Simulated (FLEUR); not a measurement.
Computed results, one entry a study.

MnFeAs: which magnetic order is lowest. The structure is tetragonal, space group P4/nmm (No. 129). The conventional cell has a = 3.743 Å, b = 3.743 Å, c = 5.995 Å, α = 90.00°, β = 90.00°, γ = 90.00°. Nearest to Mn lie 5 As at 2.50 to 2.68 Å and 4 Fe at 2.72 Å. Fe has 4 As at 2.41 Å and 4 Fe at 2.65 Å and 4 Mn at 2.72 Å nearest. Nearest to As lie 4 Fe at 2.41 Å and 5 Mn at 2.50 to 2.68 Å. Farther neighbours are not listed. The calculation used PBEsol; all-electron FLAPW, Dirac cores, scalar-relativistic bands in FLEUR MaX-R8.1, with kmax 3.69 1/bohr, gmax 11.1 1/bohr, muffin tin radii Mn: 2.38, Fe: 2.22, As: 2.22 bohr, lmax Mn: [8, 6], Fe: [8, 6], As: [8, 6], hist occupations, smearing width 0.05 eV, mixer Anderson, mixing 0.05, max iterations 90, stop 2.00e-5 me/bohr³, collinear spin, 8×8×8 k-mesh, mesh matched on, starting moments 3.5 -3.5 2.8 -2.8 0 0 μB in one of its runs. The lowest state found is antiferromagnetic (initial antiferro +-+-) and the largest site spin moment is 3.43 μB. The next finished state is ferromagnetic, with opposed induced moments, 3.26 meV a seeded atom higher. The energy gained by spin polarisation is 420 meV a seeded atom. It took 3 runs, 19 min in all on 4 MPI ranks of Intel Xeon Platinum 8488C (Sapphire Rapids), shared host (the runs of this entry). The lowest state found is antiferromagnetic, reached from the start antiferro +-+-, with moments up to 3.43 μB. The next finished state costs 3.3 meV a seeded atom. Only 3 starts were tried; other patterns of signs, canted and longer-period orders were not.

```xyz
6
Lattice="3.7429 0.0000 0.0000 0.0000 3.7429 0.0000 0.0000 0.0000 5.9947" Properties=species:S:1:pos:R:3 pbc="T T T"
Mn    0.0000    1.8715    1.9741
Mn    1.8715    0.0000    4.0206
Fe    0.0000    0.0000    0.0000
Fe    1.8715    1.8715    0.0000
As    0.0000    1.8715    4.4720
As    1.8715    0.0000    1.5227
```

[Logs and program files are shortened in this print: banners, set-up blocks, solver, clock and traceback lines can be left out without a mark of their own.]

[Logs are printed without paths, hosts, clocks, repeated set-up lines and the standing remarks that a program may print on its own settings, such as how far it seeks lower states.]

[Hosts, paths, dates, database ids (printed as entryN), source tags and the programs' standing remarks are cut or masked in the printed files.]

[Where a cell is said to come from a database of computed structures, the database is the Materials Project.]
